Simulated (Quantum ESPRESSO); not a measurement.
# GaP (F-43m): phonons by level of theory

Aim: how far do the phonons of GaP (F-43m) hang on the functional and the potentials?

Main program and level: Quantum ESPRESSO 7.5; DFT LDA, scalar-relativistic, plane waves, PseudoDojo norm-conserving pseudopotentials.

The experiments to compare with:

“Temperature dependence of the optical phonon reflection band in GaP” (2021, arxiv:2105.06662) quotes from earlier work for GaP, zinc blende (literature value (Ref. 21), 300 K): Raman mode (TO at Gamma) 367.3 cm⁻¹; infrared mode (TO at Gamma) 366.3 ± 0.3 cm⁻¹.

Most raw output is cut from this account.

## Step 1: The starting structure

Symmetry: F-43m, No. 216, cubic system. The conventional cell has a = 5.451 Å, b = 5.451 Å, c = 5.451 Å, α = 90.00°, β = 90.00°, γ = 90.00°. Nearest to Ga lie 4 P at 2.36 Å. Nearest to P lie 4 Ga at 2.36 Å. Farther neighbours are not listed.

## Step 2: A first look

A cheap run with smearing and empty bands tells whether the crystal has a gap, which decides between fixed occupations and smearing later on.

Contents of probe.in:

```
&control
   calculation = 'scf'
   prefix = 'x'
   outdir = './tmp'
   pseudo_dir = './pseudo'
   tprnfor = .true.
   tstress = .true.
   verbosity = 'high'
/
&system
   ibrav = 2
   celldm(1) = 10.29995224
   nat = 2
   ntyp = 2
   ecutwfc = 80.0
   occupations = 'smearing'
   smearing = 'gaussian'
   degauss = 0.01
/
&electrons
   conv_thr = 1.0d-07
   mixing_beta = 0.7
   electron_maxstep = 100
/
ATOMIC_SPECIES
 Ga     69.7230  Ga.upf
 P      30.9738  P.upf
ATOMIC_POSITIONS crystal
 Ga     0.000000000   0.000000000   0.000000000
 P      0.250000000   0.250000000   0.250000000
K_POINTS automatic
 6 6 6 0 0 0
```

The run is started by

```sh
$ OMP_NUM_THREADS=1 mpirun -n 4 pw.x -nk 4 -in probe.in > probe.out
```

Elapsed: 3 s, on 4 MPI ranks of INTEL XEON PLATINUM 8581C at 2.10GHz (Emerald Rapids), shared host.

Read from the output:

* volume per atom: 20.24 Å³
* pressure: -2.908 GPa
* gap on the k-mesh: 1.498 eV

A gap of 1.5 eV opens on this mesh, so the crystal is taken as an insulator; the start stands at -2.9 GPa.

## Step 3: Relaxation

The relaxation runs at a cutoff a fifth above that of the response, since stress converges more slowly with the basis than frequencies do. Forces and stress are brought to rest with tight thresholds.

Contents of relax.in:

```
&control
   calculation = 'vc-relax'
   prefix = 'x'
   outdir = './tmp'
   pseudo_dir = './pseudo'
   tprnfor = .true.
   tstress = .true.
   forc_conv_thr = 2.0d-05
   etot_conv_thr = 1.0d-07
   nstep = 40
/
&system
   ibrav = 2
   celldm(1) = 10.29995224
   nat = 2
   ntyp = 2
   ecutwfc = 96
   occupations = 'fixed'
   nbnd = 11
/
&electrons
   conv_thr = 1.0d-11
   mixing_beta = 0.7
   electron_maxstep = 100
/
&ions
/
&cell
   press_conv_thr = 0.2
/
ATOMIC_SPECIES
 Ga     69.7230  Ga.upf
 P      30.9738  P.upf
ATOMIC_POSITIONS crystal
 Ga     0.000000000   0.000000000   0.000000000
 P      0.250000000   0.250000000   0.250000000
K_POINTS automatic
 8 8 8 0 0 0
```

The run is started by

```sh
$ OMP_NUM_THREADS=1 mpirun -n 4 pw.x -nk 4 -in relax.in > relax.out
```

Elapsed: 25 s, on 4 MPI ranks.

Step by step:

| step | energy less that of the first step (eV) | largest force (eV/Å) | pressure (GPa) | volume (Å³) |
| --- | --- | --- | --- | --- |
| 1 | 0.0000 | 0.0000 | -2.91 | 40.48 |
| 2 | -0.0087 | 0.0000 | -1.73 | 39.88 |
| 3 | -0.0130 | 0.0000 | 0.11 | 39.04 |
| 4 | -0.0130 | 0.0000 | 0.00 | 39.09 |
| 5 | -0.0130 | 0.0000 | 0.00 | 39.09 |
| 6 | -0.0130 | 0.0000 | 0.00 | 39.09 |

| conventional cell, symmetrised | before | after | change |
| --- | --- | --- | --- |
| a (Å) | 5.451 | 5.387 | -1.2 % |
| b (Å) | 5.451 | 5.387 | -1.2 % |
| c (Å) | 5.451 | 5.387 | -1.2 % |
| volume (Å³/atom) | 20.24 | 19.55 | -3.4 % |

Final coordinates:

```xyz
2
Lattice="-2.6937 0.0000 2.6937 0.0000 2.6937 2.6937 -2.6937 2.6937 0.0000" Properties=species:S:1:pos:R:3 pbc="T T T"
Ga    0.0000    0.0000    0.0000
P    -1.3469    1.3469    1.3469
```

The last row of the table of steps is pw.x's closing run on a basis chosen anew for the final cell, so its energy can jump.

This step gave:

* volume per atom: 19.55 Å³
* pressure: -0.002 GPa
* gap on the k-mesh: 1.438 eV

The volume changes by -3.4 % from the cell with which this run began.

## Step 4: Ground state

Perturbation theory inherits every error of the wavefunctions, so the threshold is set near the limit of the arithmetic. With a gap, occupations are fixed, which also allows the response to an electric field.

Contents of scf.in:

```
&control
   calculation = 'scf'
   prefix = 'x'
   outdir = './tmp'
   pseudo_dir = './pseudo'
   tprnfor = .true.
   tstress = .true.
/
&system
   ibrav = 2
   celldm(1) = 10.18082738
   nat = 2
   ntyp = 2
   ecutwfc = 80.0
   occupations = 'fixed'
   nbnd = 11
/
&electrons
   conv_thr = 1.0d-12
   mixing_beta = 0.7
   electron_maxstep = 100
/
ATOMIC_SPECIES
 Ga     69.7230  Ga.upf
 P      30.9738  P.upf
ATOMIC_POSITIONS crystal
 Ga     0.000000000   0.000000000   0.000000000
 P      0.250000000   0.250000000   0.250000000
K_POINTS automatic
 8 8 8 0 0 0
```

The run is started by

```sh
$ OMP_NUM_THREADS=1 mpirun -n 4 pw.x -nk 4 -in scf.in > scf.out
```

It took 5.3 s on 4 MPI ranks; 21 s of CPU time.

Read from the output:

```yaml
pressure: -0.02900 GPa
```

The cell stands at -0.029 GPa, close enough for phonons.

## Step 5: Linear response at Γ

At q = 0 one unit cell holds all displacements; symmetry groups them into irreducible representations that are solved one by one. The response to a field gives ε∞ and the Born charges, which polar modes need.

Contents of ph.in:

```
phonons
&inputph
   prefix = 'x'
   outdir = './tmp'
   fildyn = 'g.dyn'
   tr2_ph = 1.0d-18
   epsil = .true.
/
0.000000000000 0.000000000000 0.000000000000
```

The run is started by

```sh
$ OMP_NUM_THREADS=1 mpirun -n 4 ph.x -nk 4 -in ph.in > ph.out
```

Elapsed: 1.9 min, on 4 MPI ranks.

Numbers from this step:

* miss of the charge sum rule: 0.1196 e
* largest acoustic frequency at the zone centre before the sum rule: 2.96 cm⁻¹
* highest optical zone-centre mode (no LO-TO term): 365.2 cm⁻¹
* lowest optical zone-centre mode: 365.2 cm⁻¹
* mean high-frequency dielectric constant: 11.59
* largest Born charge in size (third of the trace): 2.161 e

Born charge (rows field, columns displacement), before the sum rule (e), principal values of the symmetric part by kind of site:

| atom | atoms with these values | low | middle | high | mean |
| --- | --- | --- | --- | --- | --- |
| Ga1 | 1 | 2.04 | 2.04 | 2.04 | 2.04 |
| P2 | 1 | -2.16 | -2.16 | -2.16 | -2.16 |

In full for Ga1:

```
2.04 0.00 0.00
0.00 2.04 0.00
0.00 0.00 2.04
```

High-frequency dielectric tensor:

```
11.59  0.00  0.00
 0.00 11.59  0.00
 0.00  0.00 11.59
```

The acoustic modes at Γ come out as far as 3.0 cm⁻¹ from zero, where they should vanish, a small numerical error; the Born charges miss their sum rule by 0.12 e, too much: mesh or cutoff is short for the field response.

## Step 6: Modes with the sum rule

A rigid shift of the crystal must cost nothing, but grids and finite bases break this; the acoustic sum rule is imposed before the matrix is diagonalised again. With Born charges the intensities follow, and the static dielectric tensor.

Contents of dynmat.in:

```
&input
   fildyn = 'g.dyn'
   asr = 'simple'
   fileig = 'dynmat.eig'
   lperm = .true.
/
```

The run is started by

```sh
$ dynmat.x -in dynmat.in > dynmat.out
```

The job ended after 0.56 s (1 thread).

Read from the output:

```
mean static dielectric constant : 13.53
```

Unit eigenvectors of the mass-weighted matrix after the sum rule; no LO-TO term. The modes at Γ (shares of kinetic energy by element, %):

| mode | frequency (cm⁻¹) | symmetry | Ga % | P % |
| --- | --- | --- | --- | --- |
| 1 | 0.0 | acoustic | 69 | 31 |
| 2 | 0.0 | acoustic | 69 | 31 |
| 3 | 0.0 | acoustic | 69 | 31 |
| 4 | 365.2 | T2 | 31 | 69 |
| 5 | 365.2 | T2 | 31 | 69 |
| 6 | 365.2 | T2 | 31 | 69 |

Displacements in mode 6 (365.2 cm⁻¹), the largest set to 1:
```
Ga1 -0.44  0.00  0.00
P2   1.00  0.00  0.00
```

Degenerate modes summed, no LO-TO term. Infrared lines, with heights relative to the strongest:

| position (cm⁻¹) | lines merged | label | IR intensity, relative |
| --- | --- | --- | --- |
| 365 | 3 | T2 | 100 |

Static dielectric tensor (ions relaxed, fixed cell):

```
13.53  0.00  0.00
 0.00 13.53  0.00
 0.00  0.00 13.53
```

The rule moves no optical mode by more than 0.1 cm⁻¹.

## Step 7: The LO-TO splitting (1 0 0)

A longitudinal polar mode sets up a macroscopic field that stiffens it; the term hangs on the direction from which q goes to zero.

Contents of dynmat.in:

```
&input
   fildyn = 'g.dyn'
   asr = 'simple'
   fileig = 'dynmat.eig'
   q(1) = 1.0
   q(2) = 0.0
   q(3) = 0.0
/
```

The run is started by

```sh
$ dynmat.x -in dynmat.in > dynmat.out
```

Run time: 0.56 s. Hardware: 1 thread.

Read from the output:

| Quantity | Value |
| --- | --- |
| highest mode moved by the LO-TO term | 394.7 cm⁻¹ |

Zone-centre frequencies as printed; negative means imaginary. Modes:

| mode | frequency (cm⁻¹) |
| --- | --- |
| 1 | 0 |
| 2 | 0 |
| 3 | 0 |
| 4 | 365.2 |
| 5 | 365.2 |
| 6 | 394.7 |

The field moves one mode, from 365 to 395 cm⁻¹; the others stay.

## Step 8: Relaxing the cell and atoms, PBE, PseudoDojo NC

Each level has its own equilibrium cell, and frequencies belong to that cell.

The potential files change with the level, under the same file names as before.

This step: DFT PBE, scalar-relativistic, plane waves, PseudoDojo norm-conserving pseudopotentials (Quantum ESPRESSO 7.5).

Edit relax.in of step 3 so:

```diff
@@ -13,3 +13,3 @@
    ibrav = 2
-   celldm(1) = 10.29995224
+   celldm(1) = 10.18082738
    nat = 2
```

The run is started by

```sh
$ OMP_NUM_THREADS=1 mpirun -n 4 pw.x -nk 4 -in relax.in > relax.out
```

The job ended after 28 s (4 MPI ranks).

Relaxation path:

| step | energy less that of the first step (eV) | largest force (eV/Å) | pressure (GPa) | volume (Å³) |
| --- | --- | --- | --- | --- |
| 1 | 0.0000 | 0.0000 | 5.93 | 39.09 |
| 2 | -0.0331 | 0.0000 | 3.04 | 40.29 |
| 3 | -0.0467 | 0.0000 | 0.30 | 41.62 |
| 4 | -0.0468 | 0.0000 | 0.02 | 41.77 |
| 5 | -0.0468 | 0.0000 | 0.00 | 41.78 |
| 6 | -0.0469 | 0.0000 | 0.00 | 41.78 |

| conventional cell, symmetrised | before | after | change |
| --- | --- | --- | --- |
| a (Å) | 5.387 | 5.508 | +2.2 % |
| b (Å) | 5.387 | 5.508 | +2.2 % |
| c (Å) | 5.387 | 5.508 | +2.2 % |
| volume (Å³/atom) | 19.55 | 20.89 | +6.9 % |

The relaxed structure:

```
Ga P
1.0
    -2.75413    0.00000    2.75413
     0.00000    2.75413    2.75413
    -2.75413    2.75413    0.00000
Ga P
1 1
Direct
  0.00000 0.00000 0.00000
  0.25000 0.25000 0.25000
```

Read from the output:

```yaml
volume_per_atom: 20.89 Å³
pressure: 0.001 GPa
gap_on_the_k_mesh: 1.559 eV
```

The volume changes by +6.9 % from the cell with which this run began.

## Step 9: Ground state, PBE, PseudoDojo NC

Edit scf.in of step 4 so:

```diff
@@ -10,3 +10,3 @@
    ibrav = 2
-   celldm(1) = 10.18082738
+   celldm(1) = 10.40910769
    nat = 2
```

The run is started by

```sh
$ OMP_NUM_THREADS=1 mpirun -n 4 pw.x -nk 4 -in scf.in > scf.out
```

Wall time 6.8 s (4 MPI ranks).

This step gave:

```yaml
pressure: -0.02400 GPa
```

## Step 10: Zone-centre response, PBE, PseudoDojo NC

It starts from a fresh copy of the ground state of step 9.

ph.in is that of step 5.

The run is started by

```sh
$ OMP_NUM_THREADS=1 mpirun -n 4 ph.x -nk 4 -in ph.in > ph.out
```

The job ended after 2 min (4 MPI ranks).

This step gave:

| Property | Result |
| --- | --- |
| miss of the charge sum rule | 0.1103 e |
| largest acoustic frequency at the zone centre before the sum rule | -0.35 cm⁻¹ |
| highest optical zone-centre mode (no LO-TO term) | 344.9 cm⁻¹ |
| lowest optical zone-centre mode | 344.9 cm⁻¹ |
| mean high-frequency dielectric constant | 11.72 |
| largest Born charge in size (third of the trace) | 2.309 e |

Born charge (rows field, columns displacement), before the sum rule (e), principal values of the symmetric part by kind of site:

| atom | atoms with these values | low | middle | high | mean |
| --- | --- | --- | --- | --- | --- |
| Ga1 | 1 | 2.20 | 2.20 | 2.20 | 2.20 |
| P2 | 1 | -2.31 | -2.31 | -2.31 | -2.31 |

In full for Ga1:

```
2.20 0.00 0.00
0.00 2.20 0.00
0.00 0.00 2.20
```

The acoustic modes at Γ come out as far as 0.3 cm⁻¹ from zero, where they should vanish, a small numerical error; the Born charges miss their sum rule by 0.11 e, too much: mesh or cutoff is short for the field response.

## Step 11: Modes with the sum rule, PBE, PseudoDojo NC

Contents of dynmat.in:

```
&input
   fildyn = 'g.dyn'
   asr = 'simple'
   fileig = 'dynmat.eig'
   lperm = .true.
/
```

The run is started by

```sh
$ dynmat.x -in dynmat.in > dynmat.out
```

Run time: 0.56 s. Hardware: 1 thread.

Numbers from this step:

```
mean static dielectric constant : 14.07
```

Unit eigenvectors of the mass-weighted matrix after the sum rule; no LO-TO term. Modes at Γ, with each element's share of the kinetic energy:

| mode | frequency (cm⁻¹) | symmetry | Ga % | P % |
| --- | --- | --- | --- | --- |
| 1 | 0.0 | acoustic | 69 | 31 |
| 2 | 0.0 | acoustic | 69 | 31 |
| 3 | 0.0 | acoustic | 69 | 31 |
| 4 | 344.9 | T2 | 31 | 69 |
| 5 | 344.9 | T2 | 31 | 69 |
| 6 | 344.9 | T2 | 31 | 69 |

With PBE and PseudoDojo NC the highest optical mode lies at 345 cm⁻¹, -5.6 % from the first level, in a cell 6.9 % larger.

## Step 12: Check by a frozen phonon, PBE, PseudoDojo NC

The atoms are moved along one mode, by 0.015 Å at most in any Cartesian component, and the restoring forces give its frequency without the response code: a check of the response kernel of this functional.

Contents of frozen.in:

```
&control
   calculation = 'scf'
   prefix = 'x'
   outdir = './tmp'
   pseudo_dir = './pseudo'
   tprnfor = .true.
/
&system
   ibrav = 2
   celldm(1) = 10.40910769
   nat = 2
   ntyp = 2
   ecutwfc = 80.0
   occupations = 'fixed'
   nbnd = 11
/
&electrons
   conv_thr = 1.0d-11
   mixing_beta = 0.7
   electron_maxstep = 100
/
ATOMIC_SPECIES
 Ga     69.7230  Ga.upf
 P      30.9738  P.upf
ATOMIC_POSITIONS crystal
 Ga     0.001209735  -0.001209735  -0.001209735
 P      0.247276818   0.252723182   0.252723182
K_POINTS automatic
 8 8 8 0 0 0
```

The run is started by

```sh
$ OMP_NUM_THREADS=1 mpirun -n 4 pw.x -nk 4 -in frozen.in > frozen.out
```

Elapsed: 15 s, on 4 MPI ranks.

Numbers from this step:

- gap on the k-mesh: 1.487 eV
- frequency from the forces: 344.8 cm⁻¹
- frequency from linear response: 344.9 cm⁻¹

The forces give 344.8 cm⁻¹ against 344.9 cm⁻¹ from linear response after the sum rule.

## Step 13: Relaxation, vdW-DF-cx, GBRV ultrasoft

The potential files change with the level, under the same file names as before; they were made for another functional, which input_dft overrides.

This step: DFT vdW-DF-cx, scalar-relativistic, plane waves, GBRV ultrasoft pseudopotentials (Quantum ESPRESSO 7.5).

Edit relax.in of step 8 so:

```diff
@@ -16,5 +16,7 @@
    ntyp = 2
-   ecutwfc = 96
+   ecutwfc = 54
+   ecutrho = 324.0
+   input_dft = 'vdw-df-cx'
    occupations = 'fixed'
-   nbnd = 11
+   nbnd = 14
 /
```

The run is started by

```sh
$ OMP_NUM_THREADS=1 mpirun -n 4 pw.x -nk 4 -in relax.in > relax.out
```

The job ended after 50 s (4 MPI ranks).

Relaxation path:

| step | energy less that of the first step (eV) | largest force (eV/Å) | pressure (GPa) | volume (Å³) |
| --- | --- | --- | --- | --- |
| 1 | 0.0000 | 0.0000 | 2.99 | 39.09 |
| 2 | -0.0085 | 0.0000 | 1.56 | 39.69 |
| 3 | -0.0119 | 0.0000 | 0.10 | 40.36 |
| 4 | -0.0119 | 0.0000 | 0.00 | 40.40 |
| 5 | -0.0119 | 0.0000 | 0.00 | 40.41 |
| 6 | -0.0124 | 0.0000 | 0.03 | 40.41 |

| conventional cell, symmetrised | before | after | change |
| --- | --- | --- | --- |
| a (Å) | 5.387 | 5.447 | +1.1 % |
| b (Å) | 5.387 | 5.447 | +1.1 % |
| c (Å) | 5.387 | 5.447 | +1.1 % |
| volume (Å³/atom) | 19.55 | 20.20 | +3.4 % |

Final coordinates:

```
Ga P
1.0
    -2.72356    0.00000    2.72356
     0.00000    2.72356    2.72356
    -2.72356    2.72356    0.00000
Ga P
1 1
Direct
  0.00000 0.00000 0.00000
  0.25000 0.25000 0.25000
```

This step gave:

```
volume per atom   : 20.20 Å³
pressure          : 0.02700 GPa
gap on the k-mesh : 1.555 eV
```

The volume changes by +3.4 % from the cell with which this run began.

## Step 14: Self-consistent run for the response, vdW-DF-cx, GBRV ultrasoft

Edit scf.in of step 9 so:

```diff
@@ -10,8 +10,10 @@
    ibrav = 2
-   celldm(1) = 10.40910769
+   celldm(1) = 10.29355441
    nat = 2
    ntyp = 2
-   ecutwfc = 80.0
+   ecutwfc = 45.0
+   ecutrho = 270.0
+   input_dft = 'vdw-df-cx'
    occupations = 'fixed'
-   nbnd = 11
+   nbnd = 14
 /
```

The run is started by

```sh
$ OMP_NUM_THREADS=1 mpirun -n 4 pw.x -nk 4 -in scf.in > scf.out
```

It took 24 s on 4 MPI ranks.

This step gave:

- pressure: -0.4400 GPa

(Continued in part 2 of 2.)

[Host names and launcher messages were left out of these logs when they were recorded.]

[Logs are printed without paths, hosts, clocks, repeated set-up lines and the standing remarks that a program may print on its own settings, such as how far it seeks lower states.]

[Hosts, paths, dates, database ids (printed as entryN), source tags and the programs' standing remarks are cut or masked in the printed files.]
